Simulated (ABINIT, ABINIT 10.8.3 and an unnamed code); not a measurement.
# TaAlO4 (Cmmm): one GW calculation in two programs

At matched settings, how closely do two programs agree for TaAlO4 (Cmmm)?

Program: ABINIT 10.8.3 and the unnamed code. Level of theory: LDA and many-body steps on it, plane waves. Results are calculated unless marked as measured.

This is a report of a sequence of runs, with most program output left out.

### 1. Set-up

The structure is orthorhombic, space group Cmmm (No. 65). Conventional cell: a = 6.449 Å, b = 6.560 Å, c = 3.014 Å, α = 90.00°, β = 90.00°, γ = 90.00°. Nearest to Ta lie 6 O at 1.99 to 2.00 Å. Al has 6 O at 1.95 to 1.96 Å nearest. Nearest to O lie 2 Al at 1.95 Å and 1 Ta at 1.99 Å. O has 1 Al at 1.96 Å and 2 Ta at 2.00 Å nearest. Farther neighbours and most contacts between anions are not listed.

The cell and positions are those that the Materials Project relaxed with its own functionals (PBE, PBE+U or r2SCAN), kept fixed. Spin-orbit coupling is left out unless a step names it.

### 2. Empty states on the mesh, 2×2×4 mesh, 131 bands

This step: ABINIT 10.8.3; DFT, LDA, plane waves, norm-conserving pseudopotentials.

The sums over transitions need many empty states on a uniform mesh; this step solves for them.

File run.abi:

```
acell 3*1.0 Angstrom
rprim 
  3.224356000000 -3.279989000000 0.000000000000
  3.224356000000 3.279989000000 0.000000000000
  0.000000000000 0.000000000000 3.013948000000
ntypat 3
znucl 73 13 8
natom 6
typat 1 2 3 3 3 3
xred 
  0.000000000000 0.000000000000 0.000000000000
  0.500000000000 0.500000000000 0.500000000000
  0.691802000000 0.691802000000 0.000000000000
  0.798437000000 0.201563000000 0.500000000000
  0.201563000000 0.798437000000 0.500000000000
  0.308198000000 0.308198000000 0.000000000000
pp_dirpath "pseudos"
pseudos "Ta.upf, Al.upf, O.upf"
ecut 36
ngkpt 2 2 4
nshiftk 1
shiftk 0 0 0
kptopt 1
chksymbreak 0
irdden 1
istwfk *1
nband 131
prtvol 0
optdriver 6
gwr_task "HDIAGO"
paral_kgb 0
occopt 1
indata_prefix "in"
outdata_prefix "out"
tmpdata_prefix "tmp"
```

The run is started by

```console
$ OMP_NUM_THREADS=1 mpirun -n 4 abinit run.abi > log
```

This step gave:

```
gap                                                           : 1.715 eV
k of the valence top                                          : 0, 0, 0
k of the conduction bottom                                    : 0, 0, 0
least direct gap                                              : 1.715 eV
k points computed                                             : 9
lowest point of the top converged band, above the valence top : 69.2128 eV
```

On this mesh the gap is 1.715 eV.

The density comes from a self-consistent run that is not shown.

### 3. Screening, 2×2×4 mesh, 62 bands, screening to 114.3 eV

The RPA dielectric matrix is built and inverted for each q.

This step: RPA screening on LDA, plane waves, norm-conserving pseudopotentials.

run.abi: that of step 2 with these lines changed.

```diff
@@ -24,10 +24,11 @@
 chksymbreak 0
-irdden 1
 istwfk *1
-nband 131
-prtvol 0
-optdriver 6
-gwr_task "HDIAGO"
-paral_kgb 0
 occopt 1
+irdwfk 1
+optdriver 3
+nband 62
+ecuteps 4.2
+inclvkb 2
+awtr 1
+symchi 1
 indata_prefix "in"
```

This step gave:

```
ε∞ with local fields, on this mesh, along the program's q direction : 5.463
the same without local fields                                       : 5.856
plasma frequency                                                    : 29.41 eV
plane waves in the screening matrix                                 : 181
```

Local fields lower ε∞ by 7 %. On a Γ-centred mesh this coarse the value itself is usually too large, while a short band sum pulls it down.

### 4. ABINIT, norm-conserving, Godby-Needs plasmon pole

The self-energy is evaluated for the states that the input lists, and the levels follow from it, in one-shot runs by the linearised quasiparticle equation.

This step: G0W0 on LDA, plane waves, norm-conserving pseudopotentials.

run.abi: that of step 3 with these lines changed.

```diff
@@ -27,8 +27,15 @@
 irdwfk 1
-optdriver 3
+optdriver 4
 nband 62
+gwcalctyp 0
+ecutsigx 36
+symsigma 1
+nkptgw 1
+kptgw 
+  0.0000000000 0.0000000000 0.0000000000
+bdgw 
+  19 22
 ecuteps 4.2
-inclvkb 2
-awtr 1
-symchi 1
+irdscr 1
+ppmodel 1
 indata_prefix "in"
```

Numbers from this step:

```
G0W0 gap on the points computed              : 3.635 eV
starting gap on the mesh                     : 1.715 eV
k of the valence top                         : 0, 0, 0
k of the conduction bottom                   : 0, 0, 0
Z at the valence top                         : 0.783
Z at the conduction bottom                   : 0.828
least direct G0W0 gap on the computed points : 3.635 eV
```

The gap on the mesh goes from 1.72 eV to 3.63 eV, a correction of +1.92 eV.

### 5. Screening, 2×2×4 mesh, 62 bands, screening to 114.3 eV

This step: RPA screening on LDA, plane waves, norm-conserving pseudopotentials.

run.abi: that of step 4 with these lines changed.

```diff
@@ -27,15 +27,14 @@
 irdwfk 1
-optdriver 4
+optdriver 3
 nband 62
-gwcalctyp 0
-ecutsigx 36
-symsigma 1
-nkptgw 1
-kptgw 
-  0.0000000000 0.0000000000 0.0000000000
-bdgw 
-  19 22
 ecuteps 4.2
-irdscr 1
-ppmodel 1
+inclvkb 2
+awtr 1
+symchi 1
+gwcalctyp 2
+nfreqre 16
+freqremax 40 eV
+nfreqim 8
+spmeth 1
+nomegasf 120
 indata_prefix "in"
```

Numbers from this step:

| Item | Value |
| --- | --- |
| ε∞ with local fields, on this mesh, along the program's q direction | 5.496 |
| the same without local fields | 5.893 |
| plasma frequency | 29.41 eV |
| plane waves in the screening matrix | 181 |

### 6. ABINIT, norm-conserving, contour deformation

This step: G0W0 on LDA, plane waves, norm-conserving pseudopotentials.

run.abi: that of step 5 with these lines changed.

```diff
@@ -27,14 +27,14 @@
 irdwfk 1
-optdriver 3
+optdriver 4
 nband 62
+gwcalctyp 2
+ecutsigx 36
+symsigma 1
+nkptgw 1
+kptgw 
+  0.0000000000 0.0000000000 0.0000000000
+bdgw 
+  19 22
 ecuteps 4.2
-inclvkb 2
-awtr 1
-symchi 1
-gwcalctyp 2
-nfreqre 16
-freqremax 40 eV
-nfreqim 8
-spmeth 1
-nomegasf 120
+irdscr 1
 indata_prefix "in"
```

Numbers from this step:

| Property | Result |
| --- | --- |
| G0W0 gap on the points computed | 3.627 eV |
| starting gap on the mesh | 1.715 eV |
| k of the valence top | 0, 0, 0 |
| k of the conduction bottom | 0, 0, 0 |
| Z at the valence top | 0.746 |
| Z at the conduction bottom | 0.799 |
| least direct G0W0 gap on the computed points | 3.627 eV |

Against G0W0 in ABINIT (2×2×4 mesh, 62 bands, screening to 114.3 eV, Godby-Needs plasmon pole), the gap moves by −0.008 eV.

### 7. The unnamed code, norm-conserving, Godby-Needs plasmon pole

This step: unnamed code; G0W0 on LDA, plane waves, norm-conserving pseudopotentials.

G0W0 replaces the xc potential by the self-energy, built once from these orbitals. Only a window of levels is corrected, while the sums run over the empty bands that the input names.

File input.yaml:

```yaml
crystal:
  lattice:
    - [3.224356, -3.279989, 0.0]
    - [3.224356, 3.279989, 0.0]
    - [0.0, 0.0, 3.013948]
  atoms:
    - { symbol: Ta, position: [0.0, 0.0, 0.0] }
    - { symbol: Al, position: [0.5, 0.5, 0.5] }
    - { symbol: O, position: [0.691802, 0.691802, 0.0] }
    - { symbol: O, position: [0.798437, 0.201563, 0.5] }
    - { symbol: O, position: [0.201563, 0.798437, 0.5] }
    - { symbol: O, position: [0.308198, 0.308198, 0.0] }
kpoints:
  mp_grid: { grid: [2, 2, 4] }
hamiltonian:
  xc: lda
  pseudopotentials: { kind: nc, accuracy: standard }
scf:
  occupations: { method: fixed }
gw:
  n_empty_bands: 42
  ecut_chi: 114.29
  qp_bands: [v2, c2]
  qp_kpoints: [[0.0, 0.0, 0.0]]
  screening: { model: godby_needs }
  pair_densities: pseudo
  plasmon_pole_fit_frequency: 29.4135
basis:
  ecutwfc: 979.61
```

The run is started by

```console
$ dft run input.yaml --threads 4 --pin off --max-ram 7372MiB --backend cpu --events-out ev --progress --plain --runs-dir out
```

Wall time 2.5 s (4 threads); peak memory 0.55 GiB.

Numbers from this step:

```
G0W0 gap on the points computed : 3.734 eV
starting gap on the mesh        : 1.702 eV
Z at the valence top            : 0.7823
Z at the conduction bottom      : 0.8278
k of the valence top            : 0, 0, 0
k of the conduction bottom      : 0, 0, 0
gap by the linearised equation  : 3.756 eV
```

Against G0W0 in ABINIT (2×2×4 mesh, 62 bands, screening to 114.3 eV, Godby-Needs plasmon pole), the gap moves by +0.099 eV.

### 8. The unnamed code, PAW, contour deformation

This step: G0W0 on LDA, plane waves, PAW.

input.yaml: that of step 7 with these lines changed.

```diff
@@ -16,3 +16,2 @@
   xc: lda
-  pseudopotentials: { kind: nc, accuracy: standard }
 scf:
@@ -24,6 +23,2 @@
   qp_kpoints: [[0.0, 0.0, 0.0]]
-  screening: { model: godby_needs }
-  pair_densities: pseudo
-  plasmon_pole_fit_frequency: 29.4135
-basis:
-  ecutwfc: 979.61
+  screening: { model: contour_deformation }
```

Elapsed: 1.5 s, on 4 threads; peak memory 0.44 GiB; 4.6 s of CPU time.

Numbers from this step:

| Quantity | Value |
| --- | --- |
| G0W0 gap on the points computed | 3.482 eV |
| starting gap on the mesh | 1.692 eV |
| Z at the valence top | 0.7456 |
| Z at the conduction bottom | 0.7993 |
| k of the valence top | 0, 0, 0 |
| k of the conduction bottom | 0, 0, 0 |
| gap by the linearised equation | 3.532 eV |

Against G0W0 in ABINIT (2×2×4 mesh, 62 bands, screening to 114.3 eV, contour deformation), the gap moves by −0.145 eV.

### 9. The unnamed code, norm-conserving, contour deformation

This step: G0W0 on LDA, plane waves, norm-conserving pseudopotentials.

input.yaml: that of step 8 with these lines changed.

```diff
@@ -16,2 +16,3 @@
   xc: lda
+  pseudopotentials: { kind: nc, accuracy: standard }
 scf:
@@ -24 +25,4 @@
   screening: { model: contour_deformation }
+  pair_densities: pseudo
+basis:
+  ecutwfc: 979.61
```

Wall time 2.6 s (4 threads); peak memory 0.53 GiB; 9 s of CPU time.

This step gave:

* G0W0 gap on the points computed: 3.698 eV
* starting gap on the mesh: 1.702 eV
* k of the valence top: 0, 0, 0
* k of the conduction bottom: 0, 0, 0
* gap by the linearised equation: 3.746 eV

Against G0W0 in ABINIT (2×2×4 mesh, 62 bands, screening to 114.3 eV, contour deformation), the gap moves by +0.071 eV.

### 10. Side by side

Times are wall times on the hardware named with each run, good to a factor of about two.

```
                                              run   mesh  bands  screening cutoff (eV)  DFT gap (eV)  gap on the mesh (eV)  direct (eV)  ε∞ used   time
ABINIT, norm-conserving, Godby-Needs plasmon pole  2×2×4     62                  114.3         1.715                 3.635        3.635     5.46      -
     ABINIT, norm-conserving, contour deformation  2×2×4     62                  114.3         1.715                 3.627        3.627     5.50      -
unnamed code, norm-conserving, Godby-Needs plasmon pole  2×2×4     62                 114.29         1.702                 3.734            -     4.86  2.5 s
                unnamed, PAW, contour deformation  2×2×4     62                 114.29         1.692                 3.482            -     4.92  1.5 s
    unnamed, norm-conserving, contour deformation  2×2×4     62                 114.29         1.702                 3.698            -     4.86  2.6 s
```

### 11. Outcome

- ABINIT, norm-conserving, Godby-Needs plasmon pole: 3.635 eV
- ABINIT, norm-conserving, contour deformation: 3.627 eV
- unnamed code, norm-conserving, Godby-Needs plasmon pole: 3.734 eV
- unnamed code, PAW, contour deformation: 3.482 eV
- unnamed code, norm-conserving, contour deformation: 3.698 eV
- known limits: not at the basis limit; no spin-orbit coupling; coarse k mesh

What this shows: unnamed code, norm-conserving, Godby-Needs plasmon pole lies +0.099 eV from ABINIT, norm-conserving, Godby-Needs plasmon pole; the starts differ by −0.013 eV and the shifts by +0.112 eV. The unnamed code solves the quasiparticle equation for its root while ABINIT linearises it; linearised, the unnamed code gives 3.756 eV, +0.121 eV from ABINIT. The unnamed code, PAW, contour deformation lies −0.145 eV from ABINIT, norm-conserving, contour deformation; the starts differ by −0.024 eV and the shifts by −0.121 eV. The unnamed code solves the quasiparticle equation for its root while ABINIT linearises it; linearised, the unnamed code gives 3.532 eV, −0.095 eV from ABINIT. The unnamed code, norm-conserving, contour deformation lies +0.071 eV from ABINIT, norm-conserving, contour deformation; the starts differ by −0.013 eV and the shifts by +0.085 eV. The unnamed code solves the quasiparticle equation for its root while ABINIT linearises it; linearised, the unnamed code gives 3.746 eV, +0.119 eV from ABINIT. Rows with PAW differ in potentials and in the treatment of core-valence exchange; only pairs with norm-conserving files and the same frequency model test the programs themselves. The unnamed code builds its density on the GW mesh itself and its time holds the whole chain; ABINIT read a density from a denser mesh. Bands and cutoff are finite, so the gap is not at the basis limit. The miss can reach some tenths of an eV and take either sign; the mesh is an error of its own. In the G0W0 runs levels were corrected at 1 k point alone, so a gap called «on the mesh» is the least over those, and an edge elsewhere would be missed. The 2×2×4 mesh is coarse for this cell (its supercell is 9 Å along the shortest edge). The RPA ε∞ on it, from the LDA start, is 3.89, 5.03 and 5.65; such meshes misread the long-range screening, most where the gap is narrow. The many-body steps are scalar-relativistic: spin-orbit coupling is not in them.

[Paths, hosts, dates, memory and timing lines, banners, echoed tables and standing remarks are left out of the program output.]

[Logs are printed without paths, hosts, clocks, repeated set-up lines and the standing remarks that a program may print on its own settings, such as how far it seeks lower states.]

[Runs of the session that timed out or met a known fault of the program may be left out.]

[Hosts, paths, dates, database ids (printed as entryN), source tags and the programs' standing remarks are cut or masked in the printed files.]

[G0W0 gaps are taken among the corrected bands and points alone; a level outside them can change the order at an edge.]

[Where the unnamed code stands beside ABINIT at settings called matched, ABINIT's density can come from a denser mesh and the files from another edition; pairs whose starting gaps differed by over 0.03 eV were left out, so agreement reads better than it is.]
